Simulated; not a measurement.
# LaAl4 with a Al vacancy: unfolded bands, part 2 of 2

Aim: the bands of LaAl4 with a Al vacancy unfolded onto the small cell's zone, to see what the defect does to them. Spin–orbit coupling is left out of the bands throughout.

DFT, PBEsol+U, plane-wave PAW, default files, scalar-relativistic.

So far: The host crystal; Relaxing the atoms.

## (4) Unfolding onto the small cell

The supercell folds the bands of 4 small cells together. Projecting each state on the small cell's wave vectors undoes that and gives the initial-state part of what angle-resolved photoemission maps, without matrix elements.

The input, input.yaml:

```yaml
crystal:
  lattice:
    - [4.33789614, -4.3601882934, 0.0]
    - [6.50684421, 2.1800941467, -5.5901744]
    - [6.50684421, 2.1800941467, 5.5901744]
  atoms:
    - { symbol: La, position: [0.0181470637, 0.000145423, -0.0090186042] }
    - { symbol: La, position: [0.2318529363, 0.2590186042, 0.249854577] }
    - { symbol: La, position: [0.4910592308, 0.4956800255, 0.4979017505] }
    - { symbol: La, position: [0.7589407692, 0.7520982495, 0.7543199745] }
    - { symbol: Al, position: [0.8759606158, 0.1202899838, 0.6176573872] }
    - { symbol: Al, position: [0.125, 0.3743454985, 0.8756545015] }
    - { symbol: Al, position: [0.3740393842, 0.6323426128, 0.1297100162] }
    - { symbol: Al, position: [0.125, 0.8765830051, 0.3734169949] }
    - { symbol: Al, position: [0.3670786615, 0.1375915462, 0.6367054627] }
    - { symbol: Al, position: [0.625, 0.375147342, 0.874852658] }
    - { symbol: Al, position: [0.8829213385, 0.6132945373, 0.1124084538] }
    - { symbol: Al, position: [-0.0643931814, 0.6516792333, 0.3844159669] }
    - { symbol: Al, position: [0.3143931814, 0.8655840331, 0.5983207667] }
    - { symbol: Al, position: [0.5099055933, 0.1037428156, 0.8995792402] }
    - { symbol: Al, position: [0.7400944067, 0.3504207598, 0.1462571844] }
    - { symbol: Al, position: [-0.0107350845, 0.3964829472, 0.6056682513] }
    - { symbol: Al, position: [0.2607350845, 0.6443317487, 0.8535170528] }
    - { symbol: Al, position: [0.5378365594, 0.8906156492, 0.1638209147] }
    - { symbol: Al, position: [0.7121634406, 0.0861790853, 0.3593843508] }
kpoints:
  mp_grid: { grid: [6, 4, 4] }
scf:
  occupations: { method: fermi_dirac, width: 0.05 }
  n_extra_bands: 22
hamiltonian:
  xc: pbesol
  pseudopotentials: { kind: paw }
  hubbard: [{ species: La, l: f, u_eff: 6 }]
output:
  forces: true
  stress: true
  dos:
    projected:
      site_lists:
        La: [0, 1, 2, 3]
        Al: [4, 5, 6, 7, 8, 9, 10, 11, 12, 13, 14, 15, 16, 17, 18]
    de: 0.05
    e_range: [-30, 12]
    method: { smearing: { sigma: 0.1, scheme: gaussian } }
  eigenstates:
    kpoints:
      - [0.0, 0.0, 0.0]
      - [0.0, -0.08333333, 0.08333333]
      - [0.0, -0.16666667, 0.16666667]
      - [0.0, -0.25, 0.25]
      - [0.0, -0.33333333, 0.33333333]
      - [0.0, -0.41666667, 0.41666667]
      # [... 34 more points ...]
      - [0.4375, 0.4375, -0.125]
      - [0.5, 0.5, 0.0]
    e_range: [-9.0, 4.0]
    unfold: { supercell_matrix: [[-1, 1, 0], [0, 1, 2], [1, 2, 2]] }
```

Run with:

```
> dft run input.yaml --threads 4 --pin off --max-ram 12288MiB --backend cpu --events-out ev --progress --plain --runs-dir out
```

Numbers of over 12 decimals in the logs are rounded to 6 here.

The program printed:

```text
[...]
Crystal: 19 atoms, lattice volume = 422.931 Å³
Basis set: ecut = 420 eV, 8283 PW (Γ), exchange–correlation on 90×120×120 points (8 copies of the dense FFT grid, shifted against one another)
Bands: 67, of which v1, the nominal top of the filled ones, is band 45 counted from 1 (44 counted from 0)
Symmetry: 2 space group operations
[...]
k-points: 34 of 96 (time reversal used)
[...]
SCF iter   1: F=—  HF=-32519.656564 eV  |F-HF|=—  |Δ(HF+E_count)|=         —  Δρ=2.38e-2  dr2=4.64e0  ethr=3.10e-3  ⟨swp⟩=7.5  Hψ=12363  notcnv=0  defer=40
[...]
SCF iter   8: F=-32518.186599 eV  HF=-32518.186599 eV  |F-HF|=3.19e-9  |Δ(HF+E_count)|=   5.00e-8  Δρ=7.46e-7  dr2=5.09e-9  ethr=1.12e-10  ⟨swp⟩=17.5  Hψ=13723  notcnv=0
SCF 1 converged in 8 iterations: F = -32518.186599 eV  dr2 = 5.09e-9
[...]
NSCF: frozen V_eff on 42 k-points
SCF converged after 8 iterations
Free energy (F): -32518.186599 eV
[...]
Internal energy: -32518.109045 eV  (E = F + TS)
E sigma→0 (E₀):  -32518.147822 eV
Entropy (-TS):   -0.077554 eV (-4.082 meV/atom)
Fermi energy:    8.299157 eV
[...]
--- Forces (eV/Å), atoms counted from 1 ---
  atom   1  La    -0.01417748    -0.02114796     0.02096253
  atom   2  La     0.01417748     0.02114796     0.02096253
  atom   3  La     0.00130323    -0.01533157    -0.01680269
  atom   4  La    -0.00130323     0.01533157    -0.01680269
  atom   5  Al     0.01648118     0.01481922    -0.02202502
  atom   6  Al    -0.00000000     0.00000000    -0.01475613
  atom   7  Al    -0.01648118    -0.01481922    -0.02202502
  atom   8  Al     0.00000000    -0.00000000    -0.01571363
  atom   9  Al    -0.00278319     0.01634588     0.00164783
  atom  10  Al     0.00000000    -0.00000000    -0.00572902
  atom  11  Al     0.00278319    -0.01634588     0.00164783
  atom  12  Al    -0.01856722    -0.00349888     0.01431110
  atom  13  Al     0.01856722     0.00349888     0.01431110
  atom  14  Al     0.00687803    -0.02419003     0.00173663
  atom  15  Al    -0.00687803     0.02419003     0.00173663
  atom  16  Al    -0.02035974    -0.00628039    -0.00942345
  atom  17  Al     0.02035974     0.00628039    -0.00942345
  atom  18  Al    -0.03473011    -0.00028656     0.02769405
  atom  19  Al     0.03473011     0.00028656     0.02769405
  max |Σ_I F_I| component: 3.16e-6 eV/Å
--- Stress (GPa, compression-positive) ---
       -2.575240      -0.149326       0.000000
       -0.149326      -2.745285      -0.000000
        0.000000      -0.000000      -4.078346
  P = ⅓ Tr σ = -3.1330 GPa (-31.330 kbar)
--- Band table (eV; the first three rows and the last of 34) ---
  k-point 0: bands = [... 41 lower, 7.3940, 7.4925, 7.5917, 8.1845, 8.3737, 8.5958, 8.6614, 8.8167, ... 18 higher]
  k-point 1: bands = [... 41 lower, 7.2843, 7.9253, 8.1791, 8.2594, 8.4842, 8.5715, 8.6216, 9.0127, ... 18 higher]
  k-point 2: bands = [... 41 lower, 7.1176, 8.0018, 8.2696, 8.4153, 8.4690, 8.7219, 8.7825, 8.9776, ... 18 higher]
  k-point 33: bands = [... 41 lower, 7.3403, 7.4778, 7.9954, 8.4576, 8.6593, 8.9590, 9.0126, 9.0922, ... 18 higher]
Occupation matrices written to <dir>
```

Elapsed: 54 s, on 4 threads of Intel Xeon Platinum 8488C (Sapphire Rapids), shared host; peak memory 3 GiB; 3.6 min of CPU time.

Numbers from this step:

```yaml
pressure: -3.133 GPa
zero_of_energy: Fermi level
share_of_occupied_states_in_no_projected_shell: 0.0053 of the occupied states in the window
dos_at_the_fermi_level: 9.555 states/eV/cell
```

A(k,E), total over k along the path and E. Zero: Fermi level.

Values in eV⁻¹, 12 rows by 16 columns, each cell a mean:
```
0.75 1.60 2.11 1.56 1.11 1.60 1.42 0.89 1.42 1.61 1.22 1.62 1.96 0.98 1.69 0.94
1.47 1.27 1.98 2.66 2.33 1.76 1.08 1.30 1.07 1.79 2.46 2.74 1.95 1.25 1.37 1.76
1.83 2.26 1.95 1.98 2.14 1.28 1.51 1.80 1.52 1.33 2.05 1.85 1.89 1.77 0.96 1.38
1.04 1.06 1.50 1.45 1.09 0.99 1.07 1.07 1.08 1.04 1.09 1.46 1.45 1.09 1.41 1.67
1.32 1.63 1.71 1.90 1.64 1.26 1.14 1.28 1.22 1.22 1.68 1.89 1.66 1.23 1.37 1.52
1.64 1.88 1.25 0.61 1.11 1.34 1.26 1.54 1.22 1.40 1.04 0.60 1.28 1.47 1.06 0.44
0.68 0.30 0.40 0.32 0.24 0.89 0.94 0.51 0.89 0.78 0.25 0.35 0.41 0.68 0.88 0.96
0.75 0.15 0.17 0.53 0.43 0.64 1.07 1.36 1.03 0.64 0.42 0.54 0.32 1.13 0.80 0.86
0.56 0.21 0.11 0.39 0.62 0.32 0.53 0.30 0.59 0.29 0.62 0.34 0.14 0.44 0.70 0.20
0.16 0.62 0.36 0.75 0.72 0.62 0.15 0.11 0.16 0.63 0.71 0.74 0.32 0.12 0.28 0.63
0.06 0.25 0.63 0.43 0.99 0.61 0.09 0.06 0.09 0.66 0.99 0.42 0.57 0.06 0.14 0.88
0.04 0.44 0.73 0.64 0.20 0.49 0.31 0.03 0.34 0.47 0.22 0.66 0.64 0.06 0.57 0.34
```
Columns: k along the path (Å⁻¹) from 0 to 4.23 (not evenly spaced); rows upwards: E (eV) from -8.7 to 2.90.

Peaks of A(k,E) at the labelled points: for each region the eleven nearest the zero at most, each over 6 % of that point's highest, less those above the energy where the solved bands run out; weight and spread sum the levels within three half widths or 0.3 eV, so near peaks share levels. Peaks of the spectral function, the first 40 of 63 rows:

```tsv
point	weight on	E (eV)	A (1/eV)	weight near the peak	rms spread of levels (eV)
Γ	total	-4.66	1.548	1.694	0.211
Γ	total	-4.3	1.827	1.885	0.312
Γ	total	-3.72	0.794	1.259	0.286
Γ	total	-2.24	2.796	1.879	0.081
Γ	total	-1.28	2.005	2.068	0.274
Γ	total	-0.78	1.665	1.967	0.258
Γ	total	1.02	3.241	2.718	0.158
Γ	total	1.6	1.367	2.26	0.407
Γ	total	2.08	1.125	0.957	0.247
X	total	-8.56	1.258	0.989	0.235
X	total	-8.04	0.601	0.989	0.235
X	total	-6.96	1.557	0.954	0.047
X	total	-3.5	0.303	0.115	0.079
X	total	-2.06	2.534	2.525	0.216
X	total	-1.78	2.301	3.052	0.301
X	total	-0.9	1.882	1.437	0.25
X	total	-0.08	2.085	2.683	0.239
X	total	0.38	3.144	2.806	0.268
X	total	2.08	4.301	3.401	0.17
F_2	total	-7.36	1.538	1.237	0.223
F_2	total	-6.58	1.342	0.975	0.165
F_2	total	-5	1.315	0.97	0.145
F_2	total	-2.26	1.775	1.946	0.284
F_2	total	-1.7	2.078	2.387	0.315
F_2	total	-1.36	1.947	1.95	0.209
F_2	total	0.08	3.002	1.902	0.098
F_2	total	0.88	2.769	2.792	0.228
F_2	total	1.28	3.368	3.768	0.288
SIGMA_0	total	-7.36	1.538	1.237	0.223
SIGMA_0	total	-6.58	1.342	0.975	0.165
SIGMA_0	total	-5	1.315	0.97	0.145
SIGMA_0	total	-2.26	1.775	1.946	0.284
SIGMA_0	total	-1.7	2.078	2.387	0.315
SIGMA_0	total	-1.36	1.947	1.95	0.209
SIGMA_0	total	0.08	3.002	1.902	0.098
SIGMA_0	total	0.88	2.769	2.792	0.228
SIGMA_0	total	1.28	3.368	3.768	0.288
Y_0	total	-7.38	1.604	1.305	0.244
Y_0	total	-6.62	1.303	1.012	0.187
Y_0	total	-5	1.23	0.965	0.148
```

The DOS has structure finer than the step of the table below, so its rows give means over 1 eV, whole bins alone (the curve runs from -18.7 to 2.67 eV). Peaks (eV: height): total -16.8: 86.2, 1.3: 15.8; Al 3p -4.5: 4.14, -3.9: 3.93, -2.0: 10.5, 1.1: 5.76; Al 3s -6.7: 3.06, -6.1: 3.07, -4.5: 2.77, 1.3: 2.71; La 5d -1.4: 4.20, 0.5: 4.25, 1.3: 5.62, 2.3: 5.38; La 6p* -1.9: 0.374, 1.3: 1.01, 2.5: 1.38.

* holds the states left over by the projection beside any projected weight of its own. DOS against E, zero at the Fermi level; means over each step; 7 of 8 lines; values in states/eV/cell:

```tsv
E (eV)	total	Al 3p	Al 3s	La 5d	La 6p*	La 6s	La 4f
-18	0	0	0	0	0	0	0
-17	23.9	0.926	0.136	0.0312	0	0.0247	7.9e-4
-16	0.126	0.00199	1.0e-4	1.0e-4	0	6.4e-5	1.1e-5
-15	0	0	0	0	0	0	0
-14	0	0	0	0	0	0	0
-13	0	0	0	0	0	0	0
-12	0	0	0	0	0	0	0
-11	0	0	0	0	0	0	0
-10	0	0	4.5e-5	0	0	2.5e-5	0
-9	1.31	0.316	0.725	0.0165	0.0250	0.230	1.8e-4
-8	3.41	1.26	1.70	0.141	0.100	0.210	0.00105
-7	4.64	1.89	2.08	0.405	0.123	0.133	0.00317
-6	5.27	2.20	2.20	0.608	0.122	0.138	0.00692
-5	5.17	2.46	1.87	0.562	0.0999	0.167	0.0159
-4	5.56	2.98	1.67	0.625	0.114	0.149	0.0239
-3	7.84	5.19	1.16	1.02	0.158	0.280	0.0289
-2	12.7	8.86	0.650	2.68	0.289	0.150	0.0481
-1	7.73	4.17	0.495	2.79	0.167	0.0581	0.0539
0	8.56	3.55	1.36	3.01	0.345	0.137	0.149
1	12.3	4.56	2.02	4.33	0.746	0.346	0.336
2	13.2	4.21	2.19	4.85	1.06	0.343	0.582
```

Sums over each group's atoms; a table of it gives point samples, which can step over narrow peaks. Table of DOS of the group by E, zero at the Fermi level; values in states/eV:

```tsv
E (eV)	Al: Al 3p	Al: Al 3s	La: La 5d	La: La 6s	La: La 4f	La: La 5p
-18	0	0	0	0	0	0
-17	1.37	0.233	0.0393	0.0319	7.2e-4	5.63
-16	0	0	0	0	0	0
-15	0	0	0	0	0	0
-14	0	0	0	0	0	0
-13	0	0	0	0	0	0
-12	0	0	0	0	0	0
-11	0	0	0	0	0	0
-10	0	0	0	0	0	0
-9	0.264	0.810	0.0128	0.320	1.4e-4	0
-8	1.49	2.00	0.163	0.248	0.00120	0
-7	1.33	1.48	0.275	0.0743	0.00229	0
-6	2.47	2.42	0.681	0.142	0.00800	0
-5	2.26	1.77	0.507	0.158	0.0147	0
-4	3.06	1.74	0.653	0.117	0.0265	0
-3	5.00	1.06	0.885	0.290	0.0268	0
-2	10.2	0.678	2.85	0.160	0.0540	0
-1	3.61	0.496	2.65	0.0544	0.0515	0
0	3.54	1.73	2.98	0.144	0.159	0
1	4.96	1.94	4.41	0.349	0.338	0
2	3.91	2.13	4.61	0.319	0.519	0
```

Simulated valence spectra by photon energy, shown to 13 eV, since a deeper line would dwarf them at some energies; the 100 % can be that line's tail at the edge; this run's widths, added to any smearing of the DOS itself: Gaussian 0.3 eV, Lorentzian 0.1 eV plus 0.08 an eV of depth. The intensity by binding energy, zero at the Fermi level; values in % of the maximum within 13 eV:

```tsv
binding energy (eV)	21.2 eV	150 eV	1486.7 eV	2150 eV	5414.7 eV
-1.0	1.77	2.25	3.23	3.60	5.34
-0.5	3.70	4.14	5.46	5.86	7.81
0.0	40.4	40.3	48.0	48.9	53.7
0.5	59.4	49.9	63.0	63.5	66.0
1.0	79.5	57.2	79.7	80.1	81.0
1.5	97.2	84.5	98.2	98.0	98.2
2.0	79.5	99.7	87.7	87.2	90.0
2.5	51.9	81.7	66.1	66.5	74.4
3.0	33.4	67.4	52.4	53.7	65.5
3.5	25.8	57.3	47.1	49.1	62.6
4.0	23.7	57.1	48.9	51.4	66.7
4.5	24.2	61.2	54.1	57.2	75.9
5.0	20.4	51.1	47.3	50.4	67.7
5.5	18.3	43.2	42.6	45.5	61.5
6.0	20.9	51.1	51.0	54.7	74.4
6.5	20.4	53.1	53.1	57.2	78.9
7.0	14.8	43.5	43.3	46.9	66.4
7.5	11.1	38.8	38.3	41.9	61.3
8.0	8.16	34.0	34.1	37.8	57.6
8.5	5.38	25.9	27.7	31.2	50.1
9.0	3.13	16.1	19.7	22.9	38.9
9.5	1.63	8.08	12.9	15.5	28.3
10.0	0.983	4.85	10.7	13.3	25.4
10.5	0.696	3.70	10.6	13.4	26.6
11.0	0.533	3.25	11.5	14.7	29.7
11.5	-	3.14	13.0	16.9	34.4
12.0	-	3.27	15.3	19.9	41.1
12.5	-	3.61	18.6	24.3	50.3
```

Maxima picked by a test of local sharpness, so broad peaks and shoulders can be missing; peaks within 0.45 eV of a curve's cut are left out. Valence peaks, by row:

```tsv
photon energy (eV)	binding energy (eV)	height (% of the maximum within 13 eV)	main shell	its share (%)
21.2	6.2	21.62	La 5d	75.89
21.2	4.5	24.24	La 5d	78.66
21.2	1.4	100	La 5d	96.15
21.2	0.3	62.3	La 5d	94.94
150	16.8	95.47	La 5p	95.16
150	6.3	54.5	Al 3s	60
150	4.55	61.38	Al 3s	48.34
150	2	100	Al 3p	75.48
150	0.25	58.77	Al 3p	42.84
1487	16.8	618.6	La 5p	99.67
1487	6.3	54.45	Al 3s	62.13
1487	4.55	54.41	Al 3s	56.42
1487	1.4	100	La 5d	78.32
1487	0.25	70.21	La 5d	68.26
2150	16.8	813.5	La 5p	99.75
2150	6.3	58.47	Al 3s	63.29
2150	4.55	57.55	Al 3s	58.34
2150	1.4	100	La 5d	79.32
2150	0.25	70.95	La 5d	68.41
5415	16.8	1707	La 5p	99.85
5415	6.35	80.21	Al 3s	66.18
5415	4.6	76.49	Al 3s	63
5415	1.4	100	La 5d	73.84
5415	0.25	75.73	La 5d	59.67
```

The intensity has structure finer than the step of the table below, so its rows give means over 1 eV, whole bins alone (the curve runs from -18.7 to 1.38 eV). Peaks (eV: height): Al K-beta -2.0: 99.8; Al K-beta, E along x -2.0: 97.5; Al K-beta, E along y -2.0: 99.1; Al K-beta, E along z -2.0: 103; Al L2,3 -6.3: 100.0, -4.6: 91.4, -0.1: 54.1.

Shapes are the site's partial DOS without matrix elements, which overweights lines from ligand s bands. Intensity against emission energy less the core level's binding energy, zero at the Fermi level; means over each step; values in % of the unpolarised maximum:

```tsv
emission energy less the core level's binding energy (eV)	Al K-beta	Al K-beta, E along x	Al K-beta, E along y	Al K-beta, E along z	Al L2,3
-18	1.97	1.93	1.97	2.03	1.13
-17	4.16	4.09	4.18	4.21	2.69
-16	2.79	2.78	2.84	2.76	1.65
-15	1.29	1.29	1.31	1.28	0.929
-14	0.922	0.921	0.929	0.914	0.918
-13	0.900	0.904	0.905	0.889	1.15
-12	1.07	1.08	1.08	1.05	1.66
-11	1.49	1.51	1.50	1.46	2.83
-10	2.65	2.67	2.66	2.62	7.02
-9	6.93	6.98	6.93	6.87	31.8
-8	15.0	16.3	16.2	12.5	64.9
-7	22.4	24.6	24.3	18.2	82.5
-6	26.8	26.4	26.0	28.0	87.5
-5	31.9	30.6	30.1	35.0	79.0
-4	41.7	38.7	38.4	48.0	72.9
-3	64.4	62.1	61.2	69.7	51.1
-2	93.5	91.5	92.4	96.6	31.7
-1	57.2	56.3	57.4	57.5	23.6
0	23.6	21.8	23.3	22.9	24.4
```

Table of broadened DOS, unweighted empty DOS by E, zero at the Fermi level; read off at these points:

```tsv
E (eV)	broadened DOS, unweighted empty DOS (states/eV/cell)
-0.93	1.1e-4
-0.82	7.9e-4
-0.72	0.00451
-0.62	0.0212
-0.53	0.0819
-0.42	0.262
-0.33	0.697
-0.23	1.55
-0.12	2.91
-0.03	4.67
0.07	6.52
0.17	8.11
0.28	9.21
0.38	9.82
0.47	10.0
0.68	10.3
0.78	10.7
0.88	11.4
0.97	12.4
1.07	13.3
1.18	13.9
1.27	14.1
1.38	14.0
1.48	13.7
1.57	13.3
1.68	13.1
1.77	12.9
1.88	12.8
1.98	12.9
2.08	13.1
```

The spectra weight each projected shell by its atomic cross section (Dirac–Hartree–Slater) and angular factor, for linear light with the analyser at 30° from the polarisation. Broadening, on top of any smearing of the DOS itself: a Gaussian of 0.3 eV and a Lorentzian of 0.1 eV plus 0.08 times the binding energy (full widths), Fermi edge at 300 K. Curves are cut 10 eV under the photon energy, above any shell that the free atom's threshold puts out of reach, or at the lower edge of the window: 11.2 eV at 21.2 eV, 18.8 eV at 150 eV, 18.8 eV at 1486.7 eV, 18.8 eV at 2150 eV and 18.8 eV at 5414.7 eV. A star in tables and legends marks shells that hold the states left over by the projection (0.5 % of the filled ones), a stand-in for orbitals that the files don't project on. Dipole terms alone, which is rough above 3 keV; no background, satellites or final-state effects.

How the area divides among the shells (%):

```tsv
shell	21.2 eV	150 eV	1486.7 eV	2150 eV	5414.7 eV
Al 3s	7.8	26.3	10.5	9.2	6.9
Al 3p	3.1	36.7	2.0	1.2	0.3
La 5p	0.0	28.3	74.1	78.6	86.7
La 5d	88.2	2.1	12.3	10.0	4.9
La 4f	0.2	5.8	0.3	0.2	0.0
```

The largest force component on a free atom is 0.035 eV/Å, a little over the usual target of 0.03 eV/Å. At the Fermi level the DOS is 9.56 states/eV a cell, and on the broadened curves Al 3p holds 39 % of the total there.

## (5) What came out

```yaml
least_gap_of_the_main_run_on_its_meshes_and_path: under 0.05 eV or none
weight_of_the_stored_levels_near_the_edges_6_ev_each_way_at_most_held_by_levels_of_under_half_a_state: 43 %, in 24.5 levels a point
strongest_listed_peak_within_13_ev_of_the_zero_at_1486p7_ev: 1.4 eV binding, mostly La 5d
strongest_listed_peak_within_13_ev_of_the_zero_at_21p2_ev: 1.4 eV binding, mostly La 5d
```

**Reading.** In LaAl4 with a Al vacancy, 22 % of the unfolded weight of the stored levels near the edges (6 eV each way at most) lies in levels of weight 0.8 or more, which follow one band of the small cell, and 43 % in levels under 0.5 (counting the strongest levels, 40 or so a point); close or degenerate levels can share a band's weight without a visible splitting, and the cell has no clear gap on its mesh. At 21.2 eV the valence spectrum has its highest listed peaks within 10.8 eV at 0.3 eV (La 5d) and 1.4 eV (La 5d). At 1486.7 eV the valence spectrum has its highest listed peaks within 13 eV at 0.2 eV (La 5d), 1.4 eV (La 5d), 4.5 eV (Al 3s) and 6.3 eV (Al 3s), and the deeper La 5p line at 16.8 eV is higher still (without the spin–orbit splitting that a measurement shows). The shell named is the one with most of the intensity, cross sections included, not always the one with most states there. The structure comes from a computed Materials Project entry, not from a measurement. Spin–orbit coupling is left out, which matters for the heavy atoms here. Point labels of the unfolded spectra are those of the small cell's ideal zone; band tables of other cells use their own zones, and a strained cell shifts the points a little. One cell of 19 atoms and one direction of each star were sampled; over many such cells the split levels would merge into broadened bands.

[Logs are printed without paths, hosts, clocks, repeated set-up lines and the standing remarks that a program may print on its own settings, such as how far it seeks lower states.]

[Hosts, paths, dates, database ids (printed as entryN), source tags and the programs' standing remarks are cut or masked in the printed files.]

[Maps of the electrostatic potential energy from the program leave out the sawtooth potential of an applied field or a dipole correction, so their vacuum need not be flat; work functions include it.]
